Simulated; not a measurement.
# Monolayer T-ZrS2, strain +2 %: surface electronic structure, part 2 of 3

How far below the vacuum do the levels of monolayer T-ZrS2, strain +2 % lie, and where along the normal do they sit?

DFT, PBEsol, plane-wave PAW, scalar-relativistic; PAW set soft_1.

So far: The structure; Relaxing the atoms; Layer-resolved bands, DOS and potential.

## Step 3: Layer-resolved bands, DOS and potential (continued)

A(k,E), middle over k along the path and E. Zero: valence-band maximum.

Values in eV⁻¹, 12 rows by 16 columns, each cell a mean:
```
0.09 0.24 0.34 0.46 0.50 0.24 0.05 0.13 0.36 0.40 0.15 0.08 0.08 0.08 0.09 0.08
1.00 0.91 0.68 0.50 0.36 0.16 0.06 0.10 0.25 0.49 0.94 1.18 1.27 1.24 1.13 1.02
0.55 0.64 0.77 0.78 0.76 0.55 0.31 0.42 0.57 0.45 0.16 0.09 0.08 0.10 0.36 0.53
0.05 0.05 0.06 0.08 0.14 0.51 0.89 0.72 0.40 0.36 0.33 0.30 0.30 0.30 0.13 0.05
0.02 0.02 0.02 0.03 0.04 0.05 0.11 0.08 0.04 0.04 0.03 0.03 0.03 0.02 0.02 0.02
0.03 0.09 0.14 0.13 0.24 0.32 0.22 0.28 0.29 0.25 0.25 0.24 0.23 0.15 0.07 0.03
0.56 0.46 0.32 0.28 0.16 0.05 0.04 0.04 0.10 0.11 0.10 0.21 0.24 0.35 0.50 0.56
0.22 0.27 0.38 0.51 0.49 0.58 0.61 0.60 0.53 0.56 0.56 0.45 0.43 0.39 0.30 0.22
0.31 0.31 0.34 0.31 0.40 0.38 0.36 0.37 0.40 0.35 0.29 0.19 0.08 0.14 0.25 0.30
0.01 0.01 0.01 0.01 0.02 0.02 0.02 0.02 0.02 0.02 0.02 0.07 0.16 0.10 0.02 0.01
0.01 0.01 0.01 0.01 0.01 0.01 0.01 0.01 0.01 0.01 0.01 0.01 0.01 0.01 0.01 0.01
0.00 0.00 0.00 0.00 0.00 0.00 0.00 0.00 0.00 0.00 0.00 0.00 0.00 0.00 0.00 0.00
```
Columns: k along the path (Å⁻¹) from 0 to 2.68; rows upwards: E (eV) from -7.07 to 4.86.

Peaks of A(k,E) at the labelled points: for each region the eleven nearest the zero at most, each over 6 % of that point's highest, and the highest may be left out; weight and spread sum the levels within three half widths or 0.3 eV, so near peaks share levels. Peaks of the spectral function, the first 40 of 55 rows:

```
point  weight on  E (eV)  A (1/eV)  weight near the peak  rms spread of levels (eV)
    K      total   -3.19     7.684                     3                      0.059
    K      total   -1.69     6.871                     3                      0.112
    K      total   -1.47     4.218                     3                      0.112
    K      total    2.27     3.266                     1                          0
    K      total    3.21     6.421                     2                          0
    K        top   -3.19     2.212                 0.888                      0.061
    K        top   -1.69      1.92                  0.93                      0.117
    K        top   -1.47     1.514                  0.93                      0.117
    K        top    2.27     0.337                 0.102                          0
    K        top    3.21     0.764                 0.237                          0
    K     middle   -3.21     1.415                 0.513                      0.053
    K     middle   -1.69     1.883                 0.642                      0.068
    K     middle    2.27     1.694                 0.519                          0
    K     middle    3.21       3.7                 1.155                          0
    Γ      total   -3.63     3.244                     1                          0
    Γ      total   -2.73     6.407                     2                          0
    Γ      total   -0.71     3.344                     1                          0
    Γ      total   -0.01     6.411                     2                          0
    Γ      total    1.65     6.416                     2                          0
    Γ      total    2.75     3.246                     1                          0
    Γ        top   -3.63     0.802                 0.248                          0
    Γ        top   -2.73     1.293                 0.403                          0
    Γ        top   -0.71     0.964                 0.286                          0
    Γ        top   -0.01     2.374                 0.745                          0
    Γ        top    1.65     0.571                 0.173                          0
    Γ        top    2.75     0.778                 0.241                          0
    Γ     middle   -3.63     1.182                 0.366                          0
    Γ     middle   -2.73     2.207                  0.69                          0
    Γ     middle   -0.71     0.593                  0.18                          0
    Γ     middle   -0.01     0.373                 0.109                          0
    Γ     middle    1.65     3.429                 1.077                          0
    Γ     middle    2.75     0.808                 0.245                          0
    M      total   -4.21     3.197                     1                          0
    M      total   -2.67     3.722                     2                      0.133
    M      total   -2.41     3.948                     2                      0.133
    M      total   -2.11     3.671                     2                      0.149
    M      total   -1.01     5.484                     2                      0.042
    M      total    1.27     3.219                     1                          0
    M      total    3.31     3.749                     2                      0.112
    M      total    3.53     3.731                     2                      0.112
```

The DOS has structure finer than the step of the table below, so its rows give means over 1 eV, whole bins alone (the curve runs from -28.7 to 5.96 eV). Peaks (eV: height): total -26.7: 21.2, -11.1: 7.34, -3.0: 5.51, 3.5: 5.40; S 3p -3.0: 3.87, -2.0: 3.32, -1.0: 3.87, -0.3: 2.48; S 3s -11.1: 6.43; Zr 4d -2.3: 1.39, 2.0: 2.28, 3.5: 4.49, 5.2: 1.94; Zr 5s -11.6: 0.310, -3.5: 0.168, -3.0: 0.154, 3.5: 0.154.

* holds the states left over by the projection beside any projected weight of its own. The DOS by E, zero at the valence-band maximum; means over each step; values in states/eV/cell:

```
E (eV)    total    S 3p     S 3s    Zr 4d    Zr 5s   Zr 5p*   Zr 4p
   -28        0       0        0        0        0        0       0
   -27     5.93  0.0850   0.0282  0.00688  0.00783        0    5.80
   -26   0.0723  7.9e-4   6.9e-5   4.9e-5   3.5e-5        0  0.0714
   -25        0       0        0        0        0        0       0
   -24        0       0        0        0        0        0       0
   -23        0       0        0        0        0        0       0
   -22        0       0        0        0        0        0       0
   -21        0       0        0        0        0        0       0
   -20        0       0        0        0        0        0       0
   -19        0       0        0        0        0        0       0
   -18        0       0        0        0        0        0       0
   -17        0       0        0        0        0        0       0
   -16        0       0        0        0        0        0       0
   -15        0       0        0        0        0        0       0
   -14        0       0        0        0        0        0       0
   -13  0.00330  4.1e-5  0.00196   1.5e-5  0.00128   4.1e-6       0
   -12     1.08  0.0143    0.758   0.0664    0.235  0.00960       0
   -11     2.91  0.0172     2.47    0.315   0.0689   0.0396       0
   -10        0       0        0        0        0        0       0
    -9        0       0        0        0        0        0       0
    -8        0       0        0        0        0        0       0
    -7        0       0        0        0        0        0       0
    -6        0       0        0        0        0        0       0
    -5   2.0e-4  1.2e-4        0   5.1e-5   2.4e-5   1.8e-6       0
    -4     1.09   0.691   0.0242    0.265   0.0990   0.0131       0
    -3     3.69    2.52   0.0757    0.934   0.0942   0.0657       0
    -2     3.70    2.65   0.0859    0.871   0.0353   0.0610       0
    -1     2.68    2.35   0.0274    0.230   0.0108   0.0572       0
     0    0.841   0.800  0.00271   0.0252   9.2e-4   0.0118       0
     1    0.339  0.0698  0.00779    0.242  0.00777   0.0113       0
     2     2.09   0.374   0.0172     1.60   0.0238   0.0710       0
     3     3.05   0.540  0.00538     2.39   0.0336   0.0791       0
     4    0.605  0.0852  0.00617    0.478   0.0165   0.0196       0
     5     2.61   0.794    0.112     1.35  0.00988    0.341       0
```

Sums over each group's atoms; a table of it gives point samples, which can step over narrow peaks. The DOS of the group by E, zero at the valence-band maximum; values in states/eV:

```
E (eV)  layer 1: S 3p  layer 3: S 3p  layer 2: Zr 4d  layer 1: S 3s  layer 3: S 3s  layer 2: Zr 5s  layer 2: Zr 4p
   -28              0              0               0              0              0               0               0
   -27         0.0487         0.0487         0.00839         0.0219         0.0219          0.0111           0.620
   -26              0              0               0              0              0               0               0
   -25              0              0               0              0              0               0               0
   -24              0              0               0              0              0               0               0
   -23              0              0               0              0              0               0               0
   -22              0              0               0              0              0               0               0
   -21              0              0               0              0              0               0               0
   -20              0              0               0              0              0               0               0
   -19              0              0               0              0              0               0               0
   -18              0              0               0              0              0               0               0
   -17              0              0               0              0              0               0               0
   -16              0              0               0              0              0               0               0
   -15              0              0               0              0              0               0               0
   -14              0              0               0              0              0               0               0
   -13              0              0               0              0              0               0               0
   -12        0.00694        0.00694         0.00787          0.292          0.292           0.274               0
   -11         0.0107         0.0107           0.259           1.56           1.56          0.0435               0
   -10              0              0               0              0              0               0               0
    -9              0              0               0              0              0               0               0
    -8              0              0               0              0              0               0               0
    -7              0              0               0              0              0               0               0
    -6              0              0               0              0              0               0               0
    -5              0              0               0              0              0               0               0
    -4          0.354          0.354           0.279        0.00884        0.00884           0.120               0
    -3           1.62           1.62            1.02         0.0508         0.0508           0.118               0
    -2           1.56           1.56           0.897         0.0539         0.0539          0.0339               0
    -1           1.57           1.57           0.296         0.0173         0.0173          0.0117               0
     0          0.160          0.160         0.00955         8.8e-5         8.8e-5          1.3e-5               0
     1        0.00421        0.00421          0.0299         5.8e-4         5.8e-4          1.0e-3               0
     2          0.218          0.218            1.94        0.00817        0.00817          0.0240               0
     3          0.312          0.312            2.18        0.00263        0.00263          0.0107               0
     4         2.7e-5         2.7e-5          3.7e-4              0              0          1.6e-5               0
     5          0.456          0.456            1.56         0.0635         0.0635          0.0107               0
```

Simulated valence spectra by photon energy, shown to 13 eV, since a deeper line would dwarf them at some energies; the 100 % can be that line's tail at the edge; this run's widths, added to any smearing of the DOS itself: Gaussian 0.2 eV, Lorentzian 0.2 eV plus 0.05 an eV of depth. Intensity against binding energy, zero at the valence-band maximum; values in % of the maximum within 13 eV:

```
binding energy (eV)  21.2 eV  60 eV  1486.7 eV  2984.3 eV  9251.7 eV
                 -1     1.57   2.39       1.44      0.992      0.602
                  0     10.5   20.1       8.73       5.14       2.21
                  1     53.0   88.4       40.5       23.6       9.90
                  2     86.7   97.1       56.7       33.8       15.2
                  3     87.0   91.8       55.9       33.7       16.0
                  4     27.6   28.0       18.4       11.7       6.94
                  5     3.32   3.89       2.93       2.13       1.47
                  6     1.32   1.99       1.88       1.58       1.29
                  7    0.732   1.65       1.89       1.74       1.56
                  8    0.472   1.90       2.47       2.40       2.27
                  9    0.331   3.09       4.25       4.22       4.13
                 10    0.245   8.45       11.7       11.7       11.7
                 11        -   59.6       81.9       82.1       82.0
                 12        -   29.7       41.3       42.0       43.4
```

Maxima picked by a test of local sharpness, so broad peaks and shoulders can be missing; peaks within 0.45 eV of a curve's cut are left out. Valence peaks, by row:

```
photon energy (eV)  binding energy (eV)  height (% of the maximum within 13 eV)  main shell  its share (%)
              21.2                 3.07                                   88.29       Zr 4d             63
              21.2                 2.32                                     100       Zr 4d          65.67
              21.2                 1.07                                   54.39        S 3p          64.14
                60                26.77                                   71.93       Zr 4p          97.79
                60                11.27                                   72.57        S 3s          93.89
                60                 3.02                                   92.81        S 3p          85.63
                60                 2.17                                     100        S 3p          86.05
                60                 1.02                                   90.14        S 3p          94.56
              1487                26.77                                   253.1       Zr 4p          99.56
              1487                11.27                                     100        S 3s          91.08
              1487                 3.07                                   56.64        S 3p           51.5
              1487                 2.27                                   60.96        S 3p          51.13
              1487                 1.07                                   41.44        S 3p          75.49
              2984                26.77                                   274.3       Zr 4p          99.67
              2984                11.27                                     100        S 3s          93.74
              2984                 3.07                                   34.19        S 3p          47.36
              2984                 2.27                                   35.81        S 3p          48.31
              2984                 1.07                                   24.18        S 3p          71.81
              9252                26.77                                   248.5       Zr 4p          99.68
              9252                11.27                                     100        S 3s          95.24
              9252                 3.07                                   16.35        S 3p          35.54
              9252                 2.17                                    15.5        S 3p          40.78
              9252                 1.07                                   10.21        S 3p          61.02
```

From the valence-band maximum. Planar mean, electrostatic potential against z:

```
z (Å)  planar mean, electrostatic potential (eV)
  0.0                                       6.51
  0.5                                       6.51
  1.0                                       6.51
  1.5                                       6.51
  2.0                                       6.51
  2.5                                       6.51
  3.0                                       6.51
  3.5                                       6.51
  4.0                                       6.51
  4.5                                       6.50
  5.0                                       6.49
  5.5                                       6.45
  6.0                                       6.22
  6.5                                       5.04
  7.0                                     -0.159
  7.5                                      -4.80
  8.0                                      -6.03
  8.5                                      -9.00
  9.0                                      -11.8
  9.5                                      -8.13
 10.0                                      -5.96
 10.5                                      -4.37
 11.0                                       1.11
 11.5                                       5.42
 12.0                                       6.28
 12.5                                       6.46
 13.0                                       6.50
 13.5                                       6.50
 14.0                                       6.51
 14.5                                       6.51
 15.0                                       6.51
 15.5                                       6.51
 16.0                                       6.51
 16.5                                       6.51
 17.0                                       6.51
 17.5                                       6.51
```

Run time: 18 s on 4 threads of AMD EPYC (Zen 3), shared host (SCF, states at listed k-points and DOS, PBEsol, ZrS2, 3 atoms, k-mesh 12×12×1, cutoff 420 eV).

(Part 2 of 3 ends here.)

[Logs are printed without paths, hosts, clocks, repeated set-up lines and the standing remarks that a program may print on its own settings, such as how far it seeks lower states.]

[Hosts, paths, dates, database ids (printed as entryN), source tags and the programs' standing remarks are cut or masked in the printed files.]

[Maps of the electrostatic potential energy from the program leave out the sawtooth potential of an applied field or a dipole correction, so their vacuum need not be flat; work functions include it.]
